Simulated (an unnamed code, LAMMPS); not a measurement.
# Relaxing glassy 48SiO2-28Al2O3-12SrO-12ZnO (mol %) (132 atoms)

How does glassy 48SiO2-28Al2O3-12SrO-12ZnO (mol %) (132 atoms) relax, and what do bonds, charges and levels look like afterwards?

Calculated with the unnamed code; Kohn-Sham DFT, PBE, PAW (set soft_2), plane waves.

## Step 1: Set-up

The cell holds 132 atoms: 19 Si, 22 Al, 5 Sr, 5 Zn and 81 O. Its edges and angles: a = 11.849 Å, b = 11.849 Å, c = 11.849 Å, α = 90.0°, β = 90.0°, γ = 90.0°. 132 atoms (19 Si, 22 Al, 5 Sr, 5 Zn, 81 O) placed at random at 3.01 g/cm³, melted at 4000 K for 10 ps at fixed volume with the Morse and Coulomb pair potential with partial charges (Pedone, Malavasi, Menziani, Cormack and Segre, J. Phys. Chem. B 110, 11780 (2006)). Quenched from 4000 K to 300 K at 10 K/ps and fixed volume, held 10 ps at zero pressure, then minimised at fixed cell.

What the set-up can't give: The quench rate of 10 K/ps is orders of magnitude faster than experiment, which tends to freeze in extra defects. The network of bonds at the start is that of the classical potential that made the cell. The Brillouin zone is sampled at Γ only, in a cell whose shortest periodic width is 12 Å.

## Step 2: How the cell was made

A classical potential makes the cell.

This step: classical MD, Morse and Coulomb pair potential with partial charges (Pedone, Malavasi, Menziani, Cormack and Segre, J. Phys. Chem. B 110, 11780 (2006)) (LAMMPS 22 Jul 2025 - Update 4).

The input, in.lmp:

```
# melt-quench of Si19Al22Sr5Zn5O81
units metal
atom_style charge
boundary p p p
region box block 0 12.0722 0 12.0722 0 12.0722
create_box 5 box
mass 1 28.0850   # Si
mass 2 26.9815   # Al
mass 3 87.6200   # Sr
mass 4 65.3800   # Zn
mass 5 15.9990   # O
create_atoms 1 random 19 355848 NULL overlap 1.5 maxtry 2000
create_atoms 2 random 22 355855 NULL overlap 1.5 maxtry 2000
create_atoms 3 random 5 355862 NULL overlap 1.5 maxtry 2000
create_atoms 4 random 5 355869 NULL overlap 1.5 maxtry 2000
create_atoms 5 random 81 355876 NULL overlap 1.5 maxtry 2000
pair_style hybrid/overlay pedone 5.5 coul/long 8.0
pair_coeff * * coul/long
pair_coeff 1 5 pedone 0.340554 2.006700 2.100000 1   # Si-O
pair_coeff 2 5 pedone 0.361581 1.900442 2.164818 0.9   # Al-O
pair_coeff 3 5 pedone 0.019623 1.886000 3.328330 3   # Sr-O
pair_coeff 4 5 pedone 0.001221 3.150679 2.851850 1   # Zn-O
pair_coeff 5 5 pedone 0.042395 1.379316 3.618701 22   # O-O
set type 1 charge 2.4
set type 2 charge 1.8
set type 3 charge 1.2
set type 4 charge 1.2
set type 5 charge -1.2
kspace_style pppm 1.0e-4
neigh_modify delay 0 every 1 check yes
thermo_style custom step time temp pe press density
thermo_modify norm yes
timestep 0.002
thermo 100
# [... 18 lines left out ...]
thermo 1666
fix md all npt temp 300 300 0.2 iso 0 0 2
run 5000 post no
unfix md
thermo 100
min_style cg
minimize 0 1e-3 2000 20000
write_dump all custom glass.dump id type xs ys zs modify sort id
```

Run with:

```console
$ lmp -in in.lmp -log none -nocite
```

Numbers of over 12 decimals in the logs are rounded to 6 here.

What it wrote:

```text
LAMMPS (22 Jul 2025 - Update 4)
Created orthogonal box = (0 0 0) to (12.0722 12.0722 12.0722)
Created 19 atoms
Created 22 atoms
Created 5 atoms
Created 5 atoms
Created 81 atoms
PPPM initialization ...
  G vector (1/distance) = 0.37290474
  grid = 12 12 12
  estimated relative force accuracy = 8.817258e-05
   Step          Time           Temp          PotEng         Press         Density
         0   0              0             -0.12382043     678265.22      3.0090223
        75   0.15           0             -14.279425     -23625.394      3.0090223
Minimization stats:
[... 38 lines left out ...]
    194922   389.844        309.57069     -14.412001     -8886.4006      3.1519158
    196000   392            270.09386     -14.418383      10673.354      3.1823705
   Step          Time           Temp          PotEng         Press         Density
    196000   392            270.09386     -14.418388      10669.391      3.1823705
    196017   392.034        270.09386     -14.455377     -2203.8319      3.1823705
Minimization stats:
  Stopping criterion = linesearch alpha is zero
  Energy initial, next-to-last, final =
     -14.4183878806494  -14.4553766622715  -14.4553766622715
  Force two-norm initial, final = 13.718255 0.57341859
  Iterations, force evaluations = 17 65
```

## Step 3: Single point at the start

A single point comes first, to see the forces before anything moves.

The input, input.yaml:

```yaml
crystal:
  lattice:
    - [11.8489, 0.0, 0.0]
    - [0.0, 11.8489, 0.0]
    - [0.0, 0.0, 11.8489]
  atoms:
    - { symbol: Si, position: [0.73924, 0.83294, 0.54346] }
    - { symbol: Si, position: [0.79648, 0.53558, 0.31794] }
    - { symbol: Si, position: [0.85986, 0.99041, 0.72159] }
    - { symbol: Si, position: [0.36232, 0.48112, 0.30461] }
    - { symbol: Si, position: [0.52487, 0.03394, 0.7355] }
    - { symbol: Si, position: [0.05477, 0.46966, 0.33728] }
    - { symbol: Si, position: [0.08718, 0.72493, 0.3436] }
    - { symbol: Si, position: [0.03392, 0.4716, 0.97169] }
    - { symbol: Si, position: [0.87452, 0.09855, 0.28082] }
    - { symbol: Si, position: [0.38097, 0.59199, 0.52756] }
    - { symbol: Si, position: [0.02151, 0.68059, 0.81819] }
    - { symbol: Si, position: [0.47662, 0.34101, 0.78184] }
    - { symbol: Si, position: [0.1152, 0.97112, 0.65443] }
    - { symbol: Si, position: [0.44785, 0.04178, 0.47775] }
    - { symbol: Si, position: [0.97329, 0.14971, 0.06425] }
    - { symbol: Si, position: [0.62251, 0.56134, 0.7853] }
    - { symbol: Si, position: [0.55608, 0.75482, 0.22132] }
    - { symbol: Si, position: [0.26421, 0.39701, 0.66694] }
    - { symbol: Si, position: [0.85359, 0.30997, 0.91002] }
    - { symbol: Al, position: [0.85817, 0.25632, 0.64731] }
    - { symbol: Al, position: [0.27139, 0.07412, 0.11552] }
    - { symbol: Al, position: [0.61849, 0.64559, 0.4667] }
    - { symbol: Al, position: [0.41252, 0.79543, 0.91397] }
    - { symbol: Al, position: [0.0343, 0.41779, 0.58919] }
    - { symbol: Al, position: [0.92064, 0.88851, 0.96442] }
    - { symbol: Al, position: [0.28409, 0.25216, 0.44318] }
    - { symbol: Al, position: [0.2877, 0.00754, 0.87223] }
    - { symbol: Al, position: [0.77956, 0.47817, 0.57867] }
    - { symbol: Al, position: [0.15812, 0.25032, 0.23846] }
    - { symbol: Al, position: [0.53452, 0.96935, 0.08942] }
    - { symbol: Al, position: [0.04468, 0.91936, 0.15412] }
    - { symbol: Al, position: [0.17907, 0.58549, 0.15528] }
    [... 94 atom lines left out ...]
    - { symbol: O, position: [0.18205, 0.01438, 0.76621] }
    - { symbol: O, position: [0.94991, 0.21582, 0.94994] }
    - { symbol: O, position: [0.59552, 0.70562, 0.33947] }
    - { symbol: O, position: [0.3581, 0.94464, 0.47444] }
    - { symbol: O, position: [0.61419, 0.08589, 0.04107] }
    - { symbol: O, position: [0.51442, 0.87467, 0.98322] }
kpoints:
  mp_grid: { grid: [1, 1, 1] }
hamiltonian:
  xc: pbe
scf:
  occupations: { method: fixed }
output:
  forces: true
  stress: true
  populations: true
  dos:
    method: { smearing: { sigma: 0.15 } }
    de: 0.1
    projected: { site_lists: { Al: [Al], O: [O], Si: [Si], Sr: [Sr], Zn: [Zn] } }
  eigenvalues: true
```

Run with:

```console
$ dft run input.yaml --threads 4 --pin off --max-ram 8192MiB --backend cpu --events-out ev --progress --plain --runs-dir out
```

What it wrote:

```text
Engine: dft, aarch64-unknown-linux-gnu
Pseudopotentials: kind: paw
Pseudopotential: Si, paw, valence charge 4, recommended cutoff 420 eV (normal), Si.paw
Pseudopotential: Al, paw, valence charge 3, recommended cutoff 420 eV (normal), Al.paw
Pseudopotential: Sr, paw, valence charge 10, recommended cutoff 420 eV (normal), Sr.paw
Pseudopotential: Zn, paw, valence charge 12, recommended cutoff 420 eV (normal), Zn.paw
Pseudopotential: O, paw, valence charge 6, recommended cutoff 420 eV (normal), O.paw
Functional definition: PBE
  parameter kappa = 0.804
  parameter beta = 0.066725
  exchange = pbe_x(kappa = kappa, mu = beta*pi^2/3)
  correlation = pbe_c(beta = beta)
Crystal: 132 atoms, lattice volume = 1663.543 Å³
Basis set: ecut = 420 eV, 32531 PW (Γ), exchange–correlation on 160×160×160 points (8 copies of the dense FFT grid, shifted against one another)
Bands: 501, of which v1, the nominal top of the filled ones, is band 369 counted from 1 (368 counted from 0)
Symmetry: 1 space group operations
Space group: P1 (ITA 1), of the structure as read, at distance tolerance 1.2e-4 Å
k-points: 1
Non-local potential: Si, projectors of the file, l = 0: 2, l = 1: 2, l = 2: 2
Non-local potential: Al, projectors of the file, l = 0: 2, l = 1: 2, l = 2: 1
Non-local potential: Sr, projectors of the file, l = 0: 3, l = 1: 2, l = 2: 2
Non-local potential: Zn, projectors of the file, l = 0: 2, l = 1: 2, l = 2: 3, l = 3: 1
Non-local potential: O, projectors of the file, l = 0: 2, l = 1: 2, l = 2: 1
PAW form: soft (Blöchl's): semilocal exchange-correlation on the pseudo side does not see the compensation charge
PAW one-centre angular grid: Si, 110 points (default); XC on 64 Gauss nodes
PAW one-centre angular grid: Al, 110 points (default); XC on 64 Gauss nodes
PAW one-centre angular grid: Sr, 110 points (default); XC on 64 Gauss nodes
PAW one-centre angular grid: Zn, 590 points (default); XC on 64 Gauss nodes
PAW one-centre angular grid: O, 110 points (default); XC on 64 Gauss nodes
Initial density: superposition of atomic densities (neutral atoms: chi_scale 0, normalization atom), corrected by the library's trained network
Initial wavefunctions: pseudopotential atomic-orbital guess
Functional: x = pbe(κ = 0.804, μ = 0.219515), c = pbe(β = 0.066725)
SCF iter   1: F=—  HF=-104336.427889 eV  |F-HF|=—  |Δ(HF+E_count)|=         —  Δρ=2.12e-3  dr2=1.22e-1  ethr=1.77e-3  ⟨swp⟩=4.0  Hψ=1891  notcnv=0  defer=130
preconditioner: auto → Resta (q_TF=auto, 2.383 Å⁻¹)  ε∞=3.5  [insulator: Δε(μ)=2.912 eV  Ē_g=15.591 eV  n_scr=388 (ndim 8)  ℏωp=24.6 eV  f_vac=0.089  ε∞_Penn≈3.5]
SCF iter   2: F=—  HF=-104336.428313 eV  |F-HF|=—  |Δ(HF+E_count)|=   4.24e-4  Δρ=1.18e-3  dr2=3.34e-2  ethr=1.66e-5  ⟨swp⟩=3.0  Hψ=846  notcnv=0  defer=130
SCF iter   3: F=—  HF=-104336.429107 eV  |F-HF|=—  |Δ(HF+E_count)|=   7.94e-4  Δρ=5.90e-4  dr2=9.06e-3  ethr=4.53e-6  ⟨swp⟩=2.0  Hψ=740  notcnv=0  defer=130
SCF iter   4: F=—  HF=-104336.427982 eV  |F-HF|=—  |Δ(HF+E_count)|=   1.12e-3  Δρ=1.80e-4  dr2=6.39e-4  ethr=1.23e-6  ⟨swp⟩=2.0  Hψ=643  notcnv=0  defer=130
SCF iter   5: F=—  HF=-104336.428100 eV  |F-HF|=—  |Δ(HF+E_count)|=   1.17e-4  Δρ=1.15e-4  dr2=1.71e-4  ethr=8.66e-8  ⟨swp⟩=2.0  Hψ=738  notcnv=0  defer=129
SCF iter   6: F=—  HF=-104336.428057 eV  |F-HF|=—  |Δ(HF+E_count)|=   4.32e-5  Δρ=4.24e-5  dr2=2.48e-5  ethr=2.31e-8  ⟨swp⟩=2.0  Hψ=738  notcnv=0  defer=128
SCF iter   7: F=—  HF=-104336.427943 eV  |F-HF|=—  |Δ(HF+E_count)|=   1.14e-4  Δρ=1.67e-5  dr2=4.32e-6  ethr=3.35e-9  ⟨swp⟩=2.0  Hψ=868  notcnv=0  defer=128
SCF iter   8: F=—  HF=-104336.427945 eV  |F-HF|=—  |Δ(HF+E_count)|=   2.19e-6  Δρ=8.12e-6  dr2=1.05e-6  ethr=5.85e-10  ⟨swp⟩=2.0  Hψ=675  notcnv=0  defer=128
SCF iter   9: F=-104336.427946 eV  HF=-104336.427946 eV  |F-HF|=4.21e-8  |Δ(HF+E_count)|=   6.53e-7  Δρ=2.35e-6  dr2=9.16e-8  ethr=1.36e-11  ⟨swp⟩=17.0  Hψ=3792  notcnv=0
SCF 1 converged in 9 iterations: F = -104336.427946 eV  dr2 = 9.16e-8
  greatest PAW one-centre occupation: 0.991 electrons in one spin orbital (limit 2), on the Zn atom at site 47 (counted from 0), in its partial waves of l = 2
SCF converged after 9 iterations
Free energy (F): -104336.427946 eV
Harris-Foulkes:  -104336.427946 eV  (|F-HF|=4.21e-8)
Internal energy: -104336.427946 eV  (E = F + TS)
E sigma→0 (E₀):  -104336.427946 eV
Fermi energy:    5.089876 eV
--- Per-component energies (eV) ---
  E_band       = -2220.614062
  E_kinetic    = 17800.032102
  E_local      = -52720.717294  (includes V_loc(G=0)·N_el)
  E_nonlocal   = 8702.681017
  E_hartree    = 19841.869535
  E_xc         = -9539.653808
  E_vxc        = -10336.500704  (∫ρ·V_xc dr)
  E_paw        = -55554.128924  (= ΣΔE_a)
  E_vpaw       = -5350.043160  (= ΣTr[D̂ρ^β])
  E_aug_tail   = 0.204996  (compensation charges beyond the density's cutoff)
  E_ewald      = -32866.715569
  E_smearing   = -0.000000  (= −TS)
  E_closure    = -0.000000  (closes the sum)
  Σ components = -104336.427946   (vs F -104336.427946, Δ=0.00e0)
--- Forces (eV/Å), atoms counted from 1 ---
  atom   1  Si     0.16450593    -0.46037872    -0.49327877
  atom   2  Si     0.61027357     0.35139599     0.03708978
  atom   3  Si     1.61375689    -0.42753730    -0.91223517
  atom   4  Si     0.41791203    -0.38933954     1.09391345
  atom   5  Si    -1.23589120    -0.18376464     0.11637414
  atom   6  Si    -0.60322515     0.35772191     0.96834661
  atom   7  Si    -0.32571725    -0.57088006     1.08996657
  atom   8  Si    -0.22638842     0.16991185    -0.17364388
  atom   9  Si     0.80160834    -0.19491019    -1.32869751
  atom  10  Si     0.18256735    -1.35226157    -0.85312270
  atom  11  Si     0.18413855     0.36291940     1.05174991
  atom  12  Si     0.73591786     0.13802137    -1.41098119
  atom  13  Si    -0.64000444     1.15141833     0.46761507
  atom  14  Si     0.39290050    -0.73848130     0.80643593
[...]
atom 131  O      0.48632901     0.35661450     0.10206968
  atom 132  O      1.05419424     0.07909322    -0.49749837
  max |Σ_I F_I| component: 1.07e-4 eV/Å
--- Stress (GPa, compression-positive) ---
        8.529414      -0.011487      -0.918893
       -0.011473       8.897679       0.847459
       -0.918903       0.847469       6.892046
  P = ⅓ Tr σ = 8.1064 GPa (81.064 kbar)
--- Band table (eV) ---
  k-point 0: bands = ["-29.2500", "-29.1934", "-29.1184", "-28.6760", [... 485 levels ...], "14.9582", "14.9649", "15.0123", "15.0465", "15.0815", "15.1129", "15.1286", "15.1390", "15.1919", "15.2492", "15.2639", "15.2985"]
--- Löwdin populations: 132 sites ---
  site symbol       q [e]
     0     Si      2.2496
     1     Si      2.2929
     2     Si      2.2547
[...]
131      O      6.9448
  spilling = 0.010921 (of n_electrons = 738.000000)
```

The job ended after 38 s (4 threads of Arm Neoverse V2, shared host; peak memory 2.5 GiB; 2.4 min of CPU time).

The run gave:

```
free energy                                      : -104336.4279 eV
free energy per atom                             : -790.4275 eV/atom
SCF cycles                                       : 9
pressure                                         : 8.106 GPa
r.m.s. force component                           : 0.733 eV/Å
longest force                                    : 3.274 eV/Å
Fermi energy                                     : 5.09 eV
gap (highest filled to lowest empty level) : 2.82 eV
spilling of the projection                       : 0.01092
```

The r.m.s. force component of 0.73 eV/Å and the pressure of 8.1 GPa set the starting point.

Neighbours are counted within 2.19 Å (O-Al), 2.08 Å (O-Si), 3.23 Å (O-Sr), 2.48 Å (O-Zn).

Length of the force by element and coordination:

| element | coordination | atoms | mean length of the force (eV/Å) | spread | least | most |
| --- | --- | --- | --- | --- | --- | --- |
| Al | all | 22 | 0.715 | 0.321 | 0.054 | 1.39 |
| Al | 4 | 20 | 0.674 | 0.296 | 0.054 | 1.21 |
| Al | 5 | 2 | 1.13 | 0.255 | 0.878 | 1.39 |
| O | all | 81 | 1.30 | 0.561 | 0.388 | 3.27 |
| O | 2 | 32 | 1.25 | 0.539 | 0.532 | 3.00 |
| O | 3 | 41 | 1.32 | 0.564 | 0.388 | 3.27 |
| O | 4 | 8 | 1.37 | 0.616 | 0.666 | 2.30 |
| Si | all | 19 | 1.20 | 0.447 | 0.332 | 1.96 |
| Sr | all | 5 | 0.743 | 0.379 | 0.309 | 1.32 |
| Sr | 5 | 1 | 1.32 | 0 | 1.32 | 1.32 |
| Sr | 6 | 1 | 0.540 | 0 | 0.540 | 0.540 |
| Sr | 7 | 2 | 0.774 | 0.280 | 0.494 | 1.05 |
| Sr | 8 | 1 | 0.309 | 0 | 0.309 | 0.309 |
| Zn | all | 5 | 0.665 | 0.351 | 0.181 | 1.20 |

[end of part 1 of 3]

[Logs are printed without paths, hosts, clocks, repeated set-up lines and the standing remarks that a program may print on its own settings, such as how far it seeks lower states.]

[Hosts, paths, dates, database ids (printed as entryN), source tags and the programs' standing remarks are cut or masked in the printed files.]
